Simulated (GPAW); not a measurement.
# A resonance of the Si K edge of SiC (Moissanite 3C, F-43m) against bond length

The cell was scaled uniformly, with the atoms at fixed fractional places, and the Si K spectrum of atom 1 (4 C at 1.89 Å (tetrahedral, site symmetry -43m) at V × 1) was computed each time (GPAW, PBE, full core hole (charged cell), 16-atom cell with 6.2 Å between holes, 5×5×5 k points, dipole transitions, Gaussian full width 0.9 eV up to 4 eV, rising linearly to 3.5 eV at 25 eV). One of the maxima over 12 eV that can be followed through the series is drawn at random; its energy counts from each run's own zero, the lowest empty level, and is refined by a parabola through three grid points.

| volume | nearest distance R (Å) | maximum (eV) |
| --- | --- | --- |
| V × 0.94 | 1.849 | ? |
| V × 0.97 | 1.868 | 19.42 |
| V × 1 | 1.887 | 18.85 |
| V × 1.03 | 1.906 | 18.32 |
| V × 1.06 | 1.924 | 17.81 |

Question: A scattering resonance should follow E = a + b/R². Fit this to the given rows and predict the maximum at V × 0.94.

With x = 1/R²: 0.28658, 0.28084, 0.27527 and 0.27014 Å⁻², mean 0.27821; the mean of E is 18.600 eV. Σ(x − x̄)(E − Ē) = 0.01472 and Σ(x − x̄)² = 0.0001507, so b = 97.6 eV Å² and a = 18.600 − 97.6 × 0.27821 = -8.57 eV. The line passes the given rows within 0.01 eV. At R = 1.849 Å, x = 0.29250 and E = 20.00 eV. The run gives 20.02 eV: the extrapolation misses by -0.02 eV, against a total move of 2.21 eV over the series. The offset a shouldn't be read as the rule's energy origin: the zero itself moves with volume. Over so small a range of R any smooth trend fits this form. The holes are only 6.2 Å apart, so the shape is probably not converged with cell size; no larger cell was run here. The mesh is coarse (0.25 Å⁻¹ between points), so small maxima may be mesh ripples.

Measured cost of this study's runs, whether or not they are used above (GPAW, PBE, SiC, cutoff 430 eV), all on 4 MPI ranks of Arm Neoverse V1, shared host:

| run | atoms | k-mesh | spectrum's k-mesh | empty bands | core hole | wall time |
| --- | --- | --- | --- | --- | --- | --- |
| SCF | 2 | 10×10×10 | – | – | – | 3.6 s |
| core-level spectrum | 16 | 4×4×4 | 5×5×5 | 101 | FCH | 42 s |
| core-level spectrum | 16 | 4×4×4 | 5×5×5 | 95 | FCH | 40 s |
| core-level spectrum | 16 | 4×4×4 | 5×5×5 | 98 | FCH | 41 s |
| core-level spectrum | 16 | 4×4×4 | 5×5×5 | 104 | FCH | 43 s |
| core-level spectrum | 16 | 4×4×4 | 5×5×5 | 107 | FCH | 41 s |

[Hosts, paths, dates, database ids (printed as entryN), source tags and the programs' standing remarks are cut or masked in the printed files.]

[Lists of maxima count a maximum above −3 eV only where it reaches 4 % of the highest in the window and stands out from its surroundings by 2 % of it (1.5 % where it reaches 55 %); shoulders and weaker maxima are passed over, and of the rest the first, up to two pre-edge ones and the few strongest are named.]
